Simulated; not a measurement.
# λ, α²F and ρ(T) of HfTe2 (P-3m1), part 2 of 4

Question: is the lattice of HfTe2 (P-3m1) stable, and if so, what are its coupling constant and resistivity?

DFT PBEsol, scalar-relativistic, plane waves, PAW.

So far. Step 2 (Relaxation): The largest force is now 1.1e-4 eV/Å and the largest stress component 0.0079 GPa. Step 3 (Relaxation): The largest force is now 0.0033 eV/Å and the largest stress component 0.0047 GPa. The relaxed cell has a = 3.878, c = 6.611 Å (conventional setting).

## 4. Tight relaxation

Residual forces and stress shift phonon frequencies, so the cell is relaxed again, with tight thresholds and the mesh and smearing of this input.

File input.yaml:

```yaml
crystal:
  lattice:
    - [3.8782935445, 0.0, 0.0]
    - [-1.9391467723, 3.3587007329, 0.0]
    - [0.0, 0.0, 6.6113918131]
  atoms:
    - { symbol: Hf, position: [0.0, 0.0, 0.0] }
    - { symbol: Te, position: [0.3333333333, 0.6666666667, 0.2693589121] }
    - { symbol: Te, position: [0.6666666667, 0.3333333333, 0.7306410879] }
kpoints:
  mp_grid: { grid: [9, 9, 4] }
hamiltonian:
  xc: pbesol
scf:
  occupations: { method: methfessel_paxton, width: 0.2 }
output:
  forces: true
  stress: true
  eigenvalues: true
relax:
  adjacent_minimum: "off"
  f_tol: 0.001
  max_steps: 60
  cell: { stress_tol: 0.01 }
```

Started as:

```sh
> dft run input.yaml --threads 4 --pin off --max-ram 10240MiB --backend cpu --events-out ev --progress --plain --runs-dir out
```

Numbers of over 12 decimals in the logs are rounded to 6 here.

The program printed:

```text
[the first part of the log is left out]
  E_paw        = -15976.135794  (= ΣΔE_a)
  E_vpaw       = 660.946748  (= ΣTr[D̂ρ^β])
  E_aug_tail   = -0.000405  (compensation charges beyond the density's cutoff)
  E_ewald      = -7199.070577
  E_core_change = 2.000722  (= ΣΔE_core)
  E_smearing   = -0.002179  (= −TS)
  E_closure    = 0.000000  (closes the sum)
  Σ components = -29403.489966   (vs F -29403.489966, Δ=0.00e0)
--- Forces (eV/Å), atoms counted from 1 ---
  atom   1  Hf     0.00000000    -0.00000000     0.00000000
[...]
0.000000       0.002604       0.000000
       -0.000000       0.000000       0.001758
  P = ⅓ Tr σ = 0.0023 GPa (0.023 kbar)
--- Band table (eV; the first three rows and the last of 43) ---
[...]
--- Relaxed structure (5 steps of the walk, 4 accepted, 1 SCFs on fresh bases) ---
[...]
cell:  # Å, volume = 85.8638 Å³
    - [3.879793, 2.8878606811258017e-11, 0]
    - [-1.939897, 3.359999, 0]
    - [0, 0, 6.586617]
  atoms:
    - { symbol: Hf, position: [0, 0, 0] }
    - { symbol: Te, position: [0.333333, 0.666667, 0.270110] }
    - { symbol: Te, position: [0.666667, 0.333333, 0.729890] }
```

The job ended after 13 s (4 threads of Arm Neoverse V1, shared host; peak memory 0.48 GiB).

Step by step:

```tsv
step	energy less that of the first step (eV)	largest force component (eV/Å)	pressure (GPa)	volume (Å³)
1	0.0000	0.0017	-0.04	86.12
2	-0.0002	0.0139	-0.02	85.78
3	-0.0002	0.0148	0.04	85.89
4	-0.0002	0.0016	0.00	85.83
5	-0.0002	0.0002	0.00	85.86
6	-0.0002	0.0002	0.00	85.86
```

The log counts 1 steps on a newly chosen plane-wave basis, not all of them marked here; energy and pressure can jump at such steps. Relaxation step 3 was tried and not accepted.

```tsv
conventional cell, symmetrised	before	after	change
a (Å)	3.878	3.880	+0.0 %
b (Å)	3.878	3.880	+0.0 %
c (Å)	6.611	6.587	-0.4 %
volume (Å³/atom)	28.71	28.62	-0.3 %
```

The relaxed structure:

```xyz
3
Lattice="3.8798 0.0000 0.0000 -1.9399 3.3600 0.0000 0.0000 0.0000 6.5866" Properties=species:S:1:pos:R:3 pbc="T T T"
Hf    0.0000    0.0000    0.0000
Te    0.0000    2.2400    1.7791
Te    1.9399    1.1200    4.8075
```

Numbers from this step:

```
pressure        : 0.002322 GPa
volume per atom : 28.62 Å³
```

The largest force is now 2.1e-4 eV/Å and the largest stress component 0.0026 GPa, small enough for phonons.

## 5. Phonons by linear response: q 2×2×1, k 6×6×3

Before any scattering is computed, the phonons show whether the structure is a minimum.

File input.yaml:

```yaml
crystal:
  lattice:
    - [3.8797930963, 0.0, 0.0]
    - [-1.9398965482, 3.3599993828, 0.0]
    - [0.0, 0.0, 6.5866168097]
  atoms:
    - { symbol: Hf, position: [0.0, 0.0, 0.0] }
    - { symbol: Te, position: [0.3333333333, 0.6666666667, 0.2701097404] }
    - { symbol: Te, position: [0.6666666667, 0.3333333333, 0.7298902596] }
kpoints:
  mp_grid: { grid: [6, 6, 3] }
hamiltonian:
  xc: pbesol
scf:
  occupations: { method: methfessel_paxton, width: 0.2 }
output:
  eigenvalues: true
phonons:
  method: dfpt
  qmesh: [2, 2, 1]
  temperatures: { t_max: 1000, t_step: 50 }
  qpath:
    path:
      - [[0.0, 0.0, 0.0], [0.5, 0.0, 0.0], [0.33333333, 0.33333333, 0.0], [0.0, 0.0, 0.0], [0.0, 0.0, 0.5], [0.5, 0.0, 0.5], [0.33333333, 0.33333333, 0.5], [0.0, 0.0, 0.5]]
      - [[0.5, 0.0, 0.5], [0.5, 0.0, 0.0]]
      - [[0.33333333, 0.33333333, 0.5], [0.33333333, 0.33333333, 0.0]]
    npoints: 10
```

The program printed:

```text
[...]
Crystal: 3 atoms, lattice volume = 85.864 Å³
Basis set: ecut = 420 eV, 1691 PW (Γ), exchange–correlation on 54×54×90 points (8 copies of the dense FFT grid, shifted against one another)
Bands: 35, of which v1, the nominal top of the filled ones, is band 29 counted from 1 (28 counted from 0)
Symmetry: 12 space group operations
k-points: 17 of 108
[...]
SCF iter   1: F=—  HF=-29403.467008 eV  |F-HF|=—  |Δ(HF+E_count)|=         —  Δρ=2.83e-3  dr2=1.09e-2  ethr=1.77e-3  ⟨swp⟩=5.8  Hψ=2218  notcnv=0
[...]
SCF iter  10: F=-29403.464226 eV  HF=-29403.464226 eV  |F-HF|=3.64e-12  |Δ(HF+E_count)|=  3.64e-12  S|Δr|=    0.00e0  Δρ=2.91e-8  dr2=5.45e-13  ethr=1.00e-12  ⟨swp⟩=9.8  Hψ=2874  notcnv=0
SCF 1 converged in 10 iterations: F = -29403.464226 eV  dr2 = 5.45e-13
[...]
phonons: the bands overlap, so this run is a metal and interpolates without the dipole-dipole term. If the crystal is really an insulator or semiconductor, its LO-TO splitting is missing
NSCF: frozen V_eff on 17 k-points
[...]
DFPT response loops at q = (0, 0, 0) (fractional): preconditioner auto → Kerker (q_TF=auto, 2.556 Å⁻¹) (partly filled bands, converged f_vac=0.025); β = 1.00, the filter's whole step (`scf.mixing.beta` (0.50) is not read by the response loops under this deck's `scf.mixing.preconditioner`; to damp them name `kerker` or `kerker_dos`, under which they read `scf.mixing.beta`, and type it under 1.00, their step now; both keys bind the ground state too); Broyden in place of MSR1
[...]
SCF converged after 10 iterations
Stability not checked: this state was not tested for a lower state beside it, because cold or Methfessel-Paxton smearing, or corrected tetrahedra, fill the levels in a way that the test cannot read (fill_not_monotonic; see scf.lower_state_search)
Free energy (F): -29403.464226 eV
[...]
Internal energy: -29403.461071 eV  (E = F + TS)
E sigma→0 (E₀):  -29403.463437 eV
Entropy (-TS):   -0.003155 eV (-1.052 meV/atom)
Fermi energy:    11.922094 eV
[...]
--- Band table (eV; the first three rows and the last of 17) ---
  k-point 0: bands = [... 25 lower, 9.9348, 12.2772, 12.5900, 12.5900, 12.6654, 12.9850, 12.9850, 15.8473, ... 2 higher]
  k-point 1: bands = [... 25 lower, 10.0054, 10.0741, 12.3279, 12.3279, 12.9604, 12.9604, 13.3819, 16.3536, ... 2 higher]
  k-point 2: bands = [... 25 lower, 10.0080, 10.3777, 11.5653, 11.8316, 12.5538, 13.5367, 13.8097, 15.7700, ... 2 higher]
  k-point 16: bands = [... 25 lower, 7.8998, 9.0560, 9.8545, 9.8545, 13.6939, 13.8705, 13.8705, 16.4286, ... 2 higher]
--- Phonons (Γ-DFPT): 4 representative perturbations + reference (Σ response iterations 12) ---
  ASR residual: 1.400e-4 → 0.000e0 eV/Å²; symmetrization residual: 5.206e-6 eV/Å²
  ASR residual per site (eV/Å²): 1.03e-4 1.40e-4 1.40e-4
  Γ frequencies (cm⁻¹): 0.00 0.00 0.00 102.57 102.57 110.68 110.68 148.83 181.95
--- Phonons (arbitrary-q DFPT): 2 irreducible q on the 2×2×1 mesh ---
  q = [0.0000, 0.0000, 0.0000] (star 1, of the zone-centre solve; hermiticity 8.14e-7, symmetrization 1.32e-10): 0.00 0.00 0.00 102.57 102.57 110.68 110.68 148.83 181.95
  q = [0.0000, -0.5000, 0.0000] (star 3, 6 solved perturbations on 34 of 108 k-point pairs; hermiticity 2.23e-6, symmetrization 2.73e-10): 62.77 68.05 80.72 82.49 107.06 127.86 137.56 145.68 170.23
  sum rule: each row above includes the acoustic sum rule's correction from the zone centre's row sums; it moved no ω² by more than (0.55 cm⁻¹)²
  mesh force constants: q→R imaginary residual 2.36e-17; ASR residual 1.400e-4 → 0.000e0 eV/Å²; symmetrization residual 8.882e-15 eV/Å²
  interpolated dispersion: 93 rows × 9 modes
  density of states and harmonic sums: on the 18×18×10 q-mesh, interpolated from the force constants of a 2×2×1 supercell (no non-analytic term)
  largest difference from the sums on the solved wave vectors: F 1.71e-1 eV, S 2.36e-4 and C_V 6.46e-5 eV/K
  zero-point energy: 0.059496 eV/cell   skipped modes (ω ≤ 0): 3   left out of the sums: 1.03e-4 of the cell's modes: C_V's classical limit lies that fraction below 3 k_B per atom; for a crystal, a wire or a layer, F and S can be off by more, and a phonons.interpolated_qmesh denser along its periods is the remedy for the sampling
```

Wall time 33 s (4 threads); peak memory 0.69 GiB; 2.1 min of CPU time.

Reading the cycles: dr2 is the Hartree energy of the density residual (eV), the measure of convergence; HF is the Harris–Foulkes estimate of the energy, which meets the free energy F at convergence.

Numbers from this step:

| Quantity | Value |
| --- | --- |
| zero point energy | 0.05950 eV/cell |
| share of imaginary modes in the plain interpolation between solved wavevectors | 0 |
| highest frequency, solved or plainly interpolated | 192.8 cm⁻¹ |
| Debye temperature (second moment) | 209 K |

Solved on the 2×2×1 mesh alone; all other wavevectors are interpolated, and an axis with one point has no dispersion of its own. The phonon branches at the labelled points (cm⁻¹):

```tsv
point	branch 1	branch 2	branch 3	branch 4	branch 5	branch 6	branch 7	branch 8	branch 9
Γ	0	0	0	103	103	111	111	149	182
halfway	46	54	80	95	102	111	120	155	167
M	63	68	81	82	107	128	138	146	170
halfway	67	68	81	94	111	129	136	145	164
K	67	76	76	114	116	116	144	150	150
halfway	49	64	82	97	101	116	122	157	163
Γ	0	0	0	103	103	111	111	149	182
halfway	30	30	42	88	88	119	119	134	188
A	51	51	67	71	71	117	123	123	193
halfway	59	64	75	86	107	111	117	146	175
L	63	77	80	82	107	120	131	154	170
halfway	66	68	78	103	111	122	135	148	164
H	64	74	74	118	118	118	142	149	149
halfway	59	67	76	95	105	115	119	149	170
A	51	51	67	71	71	117	123	123	193
jump to L	63	77	80	82	107	120	131	154	170
halfway	63	73	80	82	107	127	130	151	170
M	63	68	81	82	107	128	138	146	170
jump to H	64	74	74	118	118	118	142	149	149
halfway	65	74	74	116	117	117	143	149	149
K	67	76	76	114	116	116	144	150	150
```

The phonon branches as a text plot (rows in cm⁻¹):

```
    189 |                       ******                 **
    181 |**                  ***      *               *
    173 |  **   **          *          *  **        **   ****
    165 |    ***  **      **            **  **     *
    157 |   **      * ******             ***  * ****     *
    149 |***  *****  ****   ****       **   ** ***  *     *******
    141 |        * ****         *     *       ***    **     *****
    133 |     *** **   **        *  **  ******   **      ***
    125 |    *****  * *****       **   *   ***   * *   ******
    116 |  ***      ***  ***   ******* ****   *** *** ***    ****
    108 |****  ****** ***  ****      **  *****   ** ***  ****
    100 |******        *********       **    *     *  *
     92 |    *     *            *    *      *       **
     84 |    *******   ****      *  * ******          *  ****
     76 |           ***    *       *** *************** * **  ****
     68 |   *  ***********        ** ****   *** ***** * *  ** ***
     60 |    *****      * * *      *********  ********** *****
     52 |  * *           ***     *****                ***
     44 |   *              **
     36 | ***                   **
     28 | **                *   *
     20 |**                  * *
     12 |*                   * *
      4 |                     *
         Γ       M   K        Γ   A       L    H       A|L M|H  K
```

Lowest modes at the softest wavevector of the mesh. Modes at q = (0.500, 0.000, 0.000), with each element's share of the kinetic energy:

```tsv
mode	frequency (cm⁻¹)	Hf %	Te %
1	62.8	95	5
2	68.0	60	40
3	80.7	5	95
4	82.5	46	54
5	107.1	0	100
6	127.9	0	100
```

Displacements in mode 1 (62.8 cm⁻¹), the largest set to 1, in the home cell:
```
Hf1 -0.58  1.00  0.00
Te2 -0.11  0.19  0.00
Te3  0.11 -0.19  0.00
```

Displacements in mode 5 (107.1 cm⁻¹), the largest set to 1, in the home cell:
```
Hf1  0.00  0.00  0.00
Te2 -0.58  1.00  0.00
Te3 -0.58  1.00  0.00
```

Among the solved wavevectors the lowest mode, translations apart, is 62.8 cm⁻¹, so these are real on this k mesh.

## 6. Electron–phonon run: q 2×2×1, k 6×6×3, scattering 8×8×8

A first run on coarse meshes.

input.yaml: that of step 5 with these lines changed.

```diff
@@ -27 +27,6 @@
     npoints: 10
+  electrical_resistivity:
+    mesh: [8, 8, 8]
+    temperatures: [20.0, 50.0, 77.0, 100.0, 150.0, 200.0, 300.0, 400.0, 600.0, 800.0]
+  superconductivity: { mesh: [8, 8, 8], eliashberg_equations: false }
+  electron_occupations: "off"
```

The program printed:

```text
[...]
Crystal: 3 atoms, lattice volume = 85.864 Å³
Basis set: ecut = 420 eV, 1691 PW (Γ), exchange–correlation on 54×54×90 points (8 copies of the dense FFT grid, shifted against one another)
Bands: 35, of which v1, the nominal top of the filled ones, is band 29 counted from 1 (28 counted from 0)
Symmetry: 12 space group operations
k-points: 17 of 108
[...]
SCF iter   1: F=—  HF=-29403.467008 eV  |F-HF|=—  |Δ(HF+E_count)|=         —  Δρ=2.83e-3  dr2=1.09e-2  ethr=1.77e-3  ⟨swp⟩=5.8  Hψ=2218  notcnv=0
[...]
SCF iter  10: F=-29403.464226 eV  HF=-29403.464226 eV  |F-HF|=3.64e-12  |Δ(HF+E_count)|=  3.64e-12  S|Δr|=    0.00e0  Δρ=2.91e-8  dr2=5.45e-13  ethr=1.00e-12  ⟨swp⟩=9.8  Hψ=2874  notcnv=0
SCF 1 converged in 10 iterations: F = -29403.464226 eV  dr2 = 5.45e-13
[...]
SCF iter   1: F=—  HF=-29403.467008 eV  |F-HF|=—  |Δ(HF+E_count)|=         —  Δρ=2.83e-3  dr2=1.09e-2  ethr=1.77e-3  ⟨swp⟩=5.8  Hψ=2218  notcnv=0
[...]
SCF iter  10: F=-29403.464226 eV  HF=-29403.464226 eV  |F-HF|=3.64e-12  |Δ(HF+E_count)|=  3.64e-12  S|Δr|=    0.00e0  Δρ=2.91e-8  dr2=5.55e-13  ethr=1.00e-12  ⟨swp⟩=3.0  Hψ=1404  notcnv=0
SCF 2 converged in 10 iterations: F = -29403.464226 eV  dr2 = 5.55e-13
[...]
SCF converged after 10 iterations
[...]
Free energy (F): -29403.464226 eV
[...]
Internal energy: -29403.461071 eV  (E = F + TS)
E sigma→0 (E₀):  -29403.463437 eV
Entropy (-TS):   -0.003155 eV (-1.052 meV/atom)
Fermi energy:    11.922094 eV
[...]
--- Band table (eV; the first three rows and the last of 17) ---
  k-point 0: bands = [... 25 lower, 9.9348, 12.2772, 12.5900, 12.5900, 12.6654, 12.9850, 12.9850, 15.8473, ... 2 higher]
  k-point 1: bands = [... 25 lower, 10.0054, 10.0741, 12.3279, 12.3279, 12.9604, 12.9604, 13.3819, 16.3536, ... 2 higher]
  k-point 2: bands = [... 25 lower, 10.0080, 10.3777, 11.5653, 11.8316, 12.5538, 13.5367, 13.8097, 15.7700, ... 2 higher]
  k-point 16: bands = [... 25 lower, 7.8998, 9.0560, 9.8545, 9.8545, 13.6939, 13.8705, 13.8705, 16.4286, ... 2 higher]
[...]
ASR residual: 1.792e-5 → 0.000e0 eV/Å²; symmetrization residual: 3.449e-7 eV/Å²
  ASR residual per site (eV/Å²): 1.79e-5 1.45e-5 1.45e-5
  Γ frequencies (cm⁻¹): 0.00 0.00 0.00 102.57 102.57 110.68 110.68 148.83 181.95
--- Phonons (arbitrary-q DFPT): 2 irreducible q on the 2×2×1 mesh ---
[...]
interpolated dispersion: 93 rows × 9 modes
[...]
--- Electrical resistivity: potentials and phonons of a 2×2×1 supercell ---
  scattering by harmonic phonons alone, with no dipole-dipole term; scattering by other electrons, impurities, surfaces and spin disorder is left out, and so is spin–orbit coupling
  the resistivity is that of a variational response, whose dependence on the energy is improved iteratively
  at the Fermi level of each mesh (of a tensor a third of its trace):
           mesh   spin    states/(eV spin)  plasma energy (eV)         λ      λ_tr    ħω_log (meV)
          8×8×8                     0.5877              2.1686    0.3739    0.4826          11.105
          4×4×4                    21.4122              1.7288    2.2326   11.8534          15.014
  resistivity on the deck's mesh, µΩ·cm:
     T (K)       trace/3  mesh converged            xx            yy            zz    lowest order   relaxation time
     20.00     5.2305e-1              no     5.5312e-1     5.5312e-1     4.6291e-1       9.9060e-1         5.2868e-1
     50.00      1.0281e1              no      1.1316e1      1.1316e1      8.2102e0        1.3786e1          9.8053e0
     77.00      2.2456e1              no      2.4486e1      2.4486e1      1.8397e1        2.7548e1          2.1415e1
    100.00      3.2174e1              no      3.4879e1      3.4879e1      2.6763e1        3.8274e1          3.0665e1
    150.00      5.0763e1              no      5.4703e1      5.4703e1      4.2884e1        5.8665e1          4.8303e1
    200.00      6.6568e1              no      7.1488e1      7.1488e1      5.6729e1        7.6519e1          6.3225e1
    300.00      9.4815e1              no      1.0097e2      1.0097e2      8.2511e1        1.0830e2          8.9809e1
    400.00      1.1992e2              no      1.2657e2      1.2657e2      1.0662e2        1.3698e2          1.1335e2
    600.00      1.6311e2              no      1.6923e2      1.6923e2      1.5086e2        1.8755e2          1.5373e2
    800.00      1.9815e2              no      2.0276e2      2.0276e2      1.8892e2        2.3086e2          1.8630e2
  mean free path at 20 K (of a tensor a third of its trace): 1744 nm by what each carries, 975 by the Fermi surface alone
  Hall coefficient in a weak field at 20 K (a third of the trace): -1.732e-10 m³/C (how far it moves between the two finest meshes is not known); by each state's relaxation time: -2.084e-10 m³/C; by a constant relaxation time: 5.401e-10 m³/C
[...]
the resistivity times a path that all electrons share, by the Fermi surface of the deck's mesh alone (a third of the trace): 5.034e-15 Ω·m²
  not converged in the mesh (λ; λ_tr; the resistivity at 20 K by 60.07 %; the resistivity at 50 K by 65.19 %; the resistivity at 77 K by 96.76 %; the resistivity at 100 K by 97.99 %; the resistivity at 150 K by 94.38 %; the resistivity at 200 K by 87.31 %; the resistivity at 300 K by 83.14 %; the resistivity at 400 K by 78.58 %; the resistivity at 600 K by 71.59 %; the resistivity at 800 K by 65.43 %): between neighb [...]
  vibrations of 4 cells: unjudged by the run; compare a larger repeat
  the changes of the potential over all sites missed a rigid shift's by 0.00 % (the site terms' by 0.02 %)
  between the force constants' wavevectors the phonons are obtained by Fourier interpolation alone: phonons.electron_occupations is off
--- Superconductivity: potentials and phonons of a 2×2×1 supercell ---
  pairing by harmonic phonons, in the closed forms alone; spin fluctuations are left out, and so is spin–orbit coupling
           mesh         λ    ħω_log (meV)  μ* declared at (meV)
          8×8×8    0.3739          11.105               12.221
          4×4×4    2.2326          15.014               15.616
  λ by the species' shares of the modes' patterns: Hf 0.1234, Te 0.2505
  transition temperature on the deck's mesh (K), isotropic and anisotropic, restricted to the Fermi surface (FSR) and over the full bandwidth (FBW), and the last with the density of states resolved in a narrower window:
        μ*   McMillan   Allen–Dynes      iso. FSR      iso. FBW    aniso. FSR    aniso. FBW  narrow window
      0.08      0.599         0.608             -             -             -             -              -
      0.10      0.360         0.364             -             -             -             -              -
      0.12      0.193         0.196             -             -             -             -              -
      0.13      0.134         0.136             -             -             -             -              -
      0.14      0.089         0.090             -             -             -             -              -
      0.16      0.033         0.034             -             -             -             -              -
      0.20      0.001         0.001             -             -             -             -              -
  not judged without the Eliashberg equations: between neighbouring meshes, the two finest first, λ moves by 497.13 %
  vibrations of 4 cells: unjudged by the run; compare a larger repeat
[...]
```

It took 62 s on 4 threads; peak memory 0.92 GiB; 3.9 min of CPU time.

Numbers from this step:

- resistivity at 300 K: 94.81 μΩ cm, mean of the axes
- coupling constant λ: 0.3739
- density of states at the Fermi level: 0.5877 states/eV a spin and cell
- log mean phonon energy ħω_log: 11.11 meV
- transport coupling constant λ_tr: 0.5511, 0.5511, 0.3456 (xx, yy, zz)
- Drude plasma energy: 2.234, 2.234, 2.032 eV (xx, yy, zz)
- resistivity times mean free path: 47.78, 47.78, 55.46 × 10⁻¹⁶ Ω m² (xx, yy, zz)
- second-moment phonon energy ħω₂: 12.22 meV

The Eliashberg function α²F has structure finer than the step of the table below, so its rows give means over 1 meV, whole bins alone (the curve runs from 0.093 to 23.8 meV). Peaks (meV: height): α²F 7.9: 0.568, 8.7: 0.200, 10.0: 0.404, 11.1: 0.377, 13.2: 0.521, 18.8: 0.187, 20.6: 0.216; α²F tr 7.9: 0.762, 8.7: 0.286, 10.0: 0.426, 11.1: 0.459, 13.4: 0.605, 18.8: 0.274, 20.6: 0.343.

Table of Eliashberg function α²F by phonon energy; means over each step:

```tsv
phonon energy (meV)	α²F	α²F tr
1	1.9e-5	5.0e-6
2	2.8e-4	1.8e-4
3	0.00149	0.00108
4	0.00350	0.00292
5	0.00621	0.00563
6	0.0116	0.0121
7	0.0401	0.0483
8	0.259	0.346
9	0.0841	0.116
10	0.213	0.254
11	0.318	0.388
12	0.170	0.231
13	0.358	0.425
14	0.145	0.242
15	0.0864	0.110
16	0.0947	0.0816
17	0.0499	0.0400
18	0.0632	0.0977
19	0.0949	0.148
20	0.0663	0.0988
21	0.102	0.175
22	0.0134	0.0343
23	0.00893	0.0209
```

By its own test the run is not converged in the mesh. λ = 0.374 and 94.8 μΩ cm at 300 K. The run's own test puts 83 % between its two finest meshes on the component of the resistivity at 300 K that moves most, so it is not converged. By the run's own test λ moves by 497 % between its two finest scattering meshes.

(Continued in part 3 of 4.)

[Logs are printed without paths, hosts, clocks, repeated set-up lines and the standing remarks that a program may print on its own settings, such as how far it seeks lower states.]

[Hosts, paths, dates, database ids (printed as entryN), source tags and the programs' standing remarks are cut or masked in the printed files.]
